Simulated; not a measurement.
# Cost against accuracy in the optics of SnS2 (model structure)

Settings are changed, step by step, from a base run on SnS2 (model structure). The structure is a model built here, which may or may not match a known phase.

Calculated with an electronic-structure code; DFT, PBE, plane-wave PAW, default files, scalar-relativistic, independent-particle optical response without local fields.

### Step 1. Starting point

The cell holds 3 atoms: 1 Sn and 2 S. Its edges and angles: a = 3.238 Å, b = 3.238 Å, c = 29.204 Å, α = 90.0°, β = 90.0°, γ = 120.0°. All Ti replaced by Sn in a single layer of TiS2. Vacuum lies along c. The height across the vacuum is the one that the program set for its solve, not the one typed.

### Step 2. Relaxation

Spectra hang on bond lengths, so the cell is first brought to its minimum.

This step: DFT, PBE, plane-wave PAW, default files, scalar-relativistic, relaxation.

input.yaml

```yaml
crystal:
  lattice:
    - [3.23771135, 0.0, 0.0]
    - [-1.61885568, 2.80394028, 0.0]
    - [0.0, 0.0, 18.8475]
  atoms:
    - { symbol: Sn, position: [0.0, 0.0, 0.5] }
    - { symbol: S, position: [0.33333333, 0.66666667, 0.42831817] }
    - { symbol: S, position: [0.66666667, 0.33333333, 0.57168183] }
  periodic: [true, true, false]
kpoints:
  mp_grid: { grid: [9, 9, 1] }
scf:
  occupations: { method: fermi_dirac, width: 0.05 }
hamiltonian:
  xc: pbe
  pseudopotentials: { kind: paw }
output:
  forces: true
  stress: true
relax:
  f_tol: 0.02
  max_steps: 50
  cell: {}
```

Command:

```sh
> dft run input.yaml --threads 4 --pin off --max-ram 8192MiB --backend cpu --events-out ev --progress --plain --runs-dir out
```

Numbers of over 12 decimals in the logs are rounded to 6 here.

What it wrote:

```text
[...]
F+E_penalty+E_count = -7829.47776992 eV   max|allowed force component| = 6.943e-4 eV/Å   (the final SCF, on the basis selected at the relaxed cell)
  cell:  # Å, volume = 346.3563 Å³
    - [3.700619, 3.2994810340313794e-9, 0]
    - [-1.850310, 3.204830, 0]
    - [0, 0, 29.204093]
  atoms:
    - { symbol: Sn, position: [0, 0, 0.322686] }
    - { symbol: S, position: [0.333333, 0.666667, 0.272052] }
    - { symbol: S, position: [0.666667, 0.333333, 0.373320] }
[key lines of the parts left out:]
SCF converged after 6 iterations
Free energy (F): -7829.477770 eV
Fermi energy:    -6.001797 eV
P = ½ c Tr σ = 0.0146 N/m
```

It took 10 s on 4 threads of Arm Neoverse V2, shared host; peak memory 0.58 GiB; 34 s of CPU time.

With the open boundary the program solves in a cell lengthened to 29.2 Å along the normal; volumes below are of that cell.

The steps of the relaxation:

```tsv
step	energy less that of the first step (eV)	largest force component (eV/Å)	volume (Å³)
1	0.0000	5.7247	265.12
2	-1.9864	0.8956	279.75
3	-2.6165	0.5769	307.23
4	-2.8660	0.1541	334.03
5	-2.8860	0.0294	343.51
6	-2.8865	0.0064	345.49
7*	-2.8993	0.0141	345.49
8	-2.8994	0.0007	346.36
9*	-2.8994	0.0007	346.36
```

Relaxation steps marked * repeat the geometry before them on a plane-wave basis chosen anew for their cell, so energy and pressure can jump there.

Forces are held to the 12 operations that the run works with; a distortion that breaks them can't arise in this run.

```tsv
cell as run	before	after	change
a (Å)	3.238	3.701	+14.3 %
b (Å)	3.238	3.701	+14.3 %
```

The atoms that moved most (Å, along periodic axes as changes of fractional coordinates times the final cell, across vacuum about the mean position):

```tsv
atom	dx	dy	dz	length
S2	0.000	0.000	-0.128	0.128
S3	0.000	0.000	0.128	0.128
```

The relaxed structure:

```xyz
3
Lattice="3.7006 0.0000 0.0000 -1.8503 3.2048 0.0000 0.0000 0.0000 29.2041" Properties=species:S:1:pos:R:3
Sn    0.0000    0.0000    9.4237
S     0.0000    2.1366    7.9450
S     1.8503    1.0683   10.9025
```

The relaxation ends with a largest force component of 6.9e-4 eV/Å.

### Step 3. Spectrum

With the density converged, the vertical transitions are summed over the zone.

This step: DFT, PBE, plane-wave PAW, default files, scalar-relativistic, independent-particle optical response without local fields.

input.yaml

```yaml
crystal:
  lattice:
    - [3.7006189972, 3.3e-09, 0.0]
    - [-1.8503095014, 3.2048300596, 0.0]
    - [0.0, 0.0, 17.96]
  atoms:
    - { symbol: Sn, position: [0.0, 0.0, 0.5] }
    - { symbol: S, position: [0.3333333333, 0.6666666667, 0.4176662283] }
    - { symbol: S, position: [0.6666666667, 0.3333333333, 0.5823337717] }
kpoints:
  mp_grid: { grid: [8, 8, 1] }
scf:
  occupations: { method: fixed }
hamiltonian:
  xc: pbe
  pseudopotentials: { kind: paw }
output:
  optics:
    e_range: [0, 20]
    de: 0.05
    sigma: 0.15
    nscf_kmesh: { grid: [15, 15, 1] }
    bands: { spectra_wanted_up_to: 20 }
```

What it wrote:

```text
[...]
Crystal: 3 atoms, lattice volume = 213.003 Å³
Basis set: ecut = 420 eV, 4177 PW (Γ)
Bands: 17, of which v1, the nominal top of the filled ones, is band 13 counted from 1 (12 counted from 0)
[...]
k-points: 10 of 64
[...]
SCF 1 converged in 9 iterations: F = -7829.477458 eV  dr2 = 5.08e-12
[...]
SCF converged after 9 iterations
Free energy (F): -7829.477458 eV
[...]
Fermi energy:    -2.635284 eV
[...]
(head of the table of spectra)
# eps_inf(xx yy zz) = 3.573511 3.573511 2.879970
# eps_inf_bands = all
# eps_inf_summed_bands(xx yy zz) = 3.555243 3.555243 2.861498
# eps_inf_completed(xx yy zz) = 3.573511 3.573511 2.879970
# k_sum = mesh_cells
# eps2_relative_error = 0.0010
# eps_inf_relative_error = 0.0040
# f_sum_n_eff(xx yy zz) = 17.986934 17.986934 17.907757 of n_electrons = 26.000000
# f_sum_n_eff_momentum_only(xx yy zz) = 18.344483 18.344483 18.345513
# n_bands = 77
# n_bands_set_by = photon_energy
# valid_up_to_ev = 26.102757
# evaluated_top_ev = 51.050000
# all_electron_strengths = true
# band_completion = completed
# lanczos_steps = 5
# wanted_up_to_ev = 20.000000
# change_inside_cells = 0.0005 (estimated)
```

The job ended after 18 s (4 threads; peak memory 1.1 GiB).

This step gave:

- static polarisability along x: 3.678 Å
- onset (0.5 % absorbance, or the direct gap if higher): 2.085 eV
- strongest absorbance peak: 5.108 eV
- peak absorbance: 23.29 %
- least direct gap on the mesh: 1.823 eV
- bands summed: 77
- spectra valid up to: 26.10 eV
- program's estimate of the k-sum error in Im epsilon: 0.1 %
- electrons in the f-sum: 17.99

The absorbance of the free sheet, E ∥ x or y has structure finer than the step of the table below, so its rows give means over 0.5 eV, whole bins alone (the curve runs from 0 to 20 eV). Peaks (eV: height): 3.95: 20.2, 5.10: 23.3, 6.50: 16.8, 8.90: 13.3.

The absorbance of the free sheet, E ∥ x or y by photon energy; means over each step:

```tsv
photon energy (eV)	absorbance of the free sheet, E ∥ x or y (%)
1.0	0
1.5	0.00358
2.0	0.359
2.5	1.37
3.0	4.31
3.5	6.04
4.0	16.9
4.5	12.1
5.0	18.9
5.5	17.5
6.0	13.5
6.5	15.9
7.0	13.0
7.5	7.18
8.0	5.93
8.5	8.52
9.0	12.1
9.5	9.06
10.0	7.81
10.5	5.35
11.0	4.64
11.5	5.13
12.0	4.63
12.5	4.30
13.0	4.10
13.5	3.52
14.0	2.99
14.5	2.44
15.0	2.35
15.5	2.32
16.0	1.75
16.5	1.43
17.0	1.46
17.5	1.59
18.0	1.42
18.5	1.30
19.0	0.980
19.5	0.956
```

### Step 4. Uniaxial strain, x +4.0 %

Deforming the cell changes overlaps and with them gaps and oscillator strengths.

input.yaml, the sections that differ from step 3:

```yaml
crystal:
  lattice:
    - [3.8486437571, 3.3e-09, 0.0]
    - [-1.9243218815, 3.2048300596, 0.0]
    - [0.0, 0.0, 17.96]
  atoms:
    - { symbol: Sn, position: [0.0, 0.0, 0.5] }
    - { symbol: S, position: [0.3333333333, 0.6666666667, 0.4176662283] }
    - { symbol: S, position: [0.6666666667, 0.3333333333, 0.5823337717] }
output:
  optics:
    e_range: [0, 20]
    de: 0.05
    sigma: 0.15
    nscf_kmesh: { grid: [16, 16, 1] }
    bands: { spectra_wanted_up_to: 20 }
# kpoints, scf, hamiltonian: as in step 3
```

What it wrote:

```text
[...]
Crystal: 3 atoms, lattice volume = 221.523 Å³
Basis set: ecut = 420 eV, 4337 PW (Γ)
Bands: 17, of which v1, the nominal top of the filled ones, is band 13 counted from 1 (12 counted from 0)
[...]
k-points: 21 of 64
[...]
SCF 1 converged in 9 iterations: F = -7829.435057 eV  dr2 = 5.33e-12
[...]
SCF converged after 9 iterations
Free energy (F): -7829.435057 eV
[...]
Fermi energy:    -2.830243 eV
[...]
(head of the table of spectra)
# eps_inf(xx yy zz) = 3.670963 3.639811 2.899250
# eps_inf_bands = all
# eps_inf_summed_bands(xx yy zz) = 3.653718 3.622444 2.881748
# eps_inf_completed(xx yy zz) = 3.670963 3.639811 2.899250
# k_sum = mesh_cells
# eps2_relative_error = 0.0007
# eps_inf_relative_error = 0.0040
# f_sum_n_eff(xx yy zz) = 18.102454 18.062783 18.005047 of n_electrons = 26.000000
# f_sum_n_eff_momentum_only(xx yy zz) = 18.390871 18.377402 18.368988
# n_bands = 79
# n_bands_set_by = photon_energy
# valid_up_to_ev = 25.903371
# evaluated_top_ev = 50.900000
# all_electron_strengths = true
# band_completion = completed
# lanczos_steps = 5
# wanted_up_to_ev = 20.000000
# change_inside_cells = 0.0005 (estimated)
```

Run time: 37 s. Hardware: 4 threads; peak memory 1.6 GiB.

Numbers from this step:

* static polarisability along x: 3.817 Å
* onset (0.5 % absorbance, or the direct gap if higher): 1.956 eV
* strongest absorbance peak: 4.986 eV
* peak absorbance: 23.16 %
* least direct gap on the mesh: 1.699 eV
* bands summed: 79
* spectra valid up to: 25.90 eV
* program's estimate of the k-sum error in Im epsilon: 0.07 %
* electrons in the f-sum: 18.10

The atoms keep their fractional positions in the strained cell; they aren't relaxed.

The static polarisability goes from 3.68 to 3.82 Å, the least direct gap goes from 1.82 to 1.70 eV, the onset goes from 2.09 to 1.96 eV and the strongest peak goes from 5.11 to 4.99 eV, at 2.1 times the base run's time.

### Step 5. Outcome

| Property | Result |
| --- | --- |
| static polarisability along x | 3.68 Å |
| onset (0.5 % absorbance, or the direct gap if higher) | 2.09 eV |
| strongest absorbance peak | 5.11 eV |
| peak absorbance | 23.3 % |

What this shows: The static polarisability moves in “uniaxial strain, x +4.0 %” (+4 %). In the base run the highest peak of the absorbance is 23.3 % of normally incident light, at 5.11 eV (E ∥ x, up to 20 eV). Excitons and phonon-assisted transitions are missing, and so are local fields; PBE gaps are as a rule too small, which pulls the onset down and the polarisability up. In the base run ε includes the program's bounded estimate of what the bands above those summed add. Spin-orbit coupling is left out although heavy atoms are present. In the base run the cell is 18.0 Å high, and the in-plane polarisability is (ε − 1) times that height over 4π; a run in another cell uses its own height.

[Logs are printed without paths, hosts, clocks, repeated set-up lines and the standing remarks that a program may print on its own settings, such as how far it seeks lower states.]

[Hosts, paths, dates, database ids (printed as entryN), source tags and the programs' standing remarks are cut or masked in the printed files.]
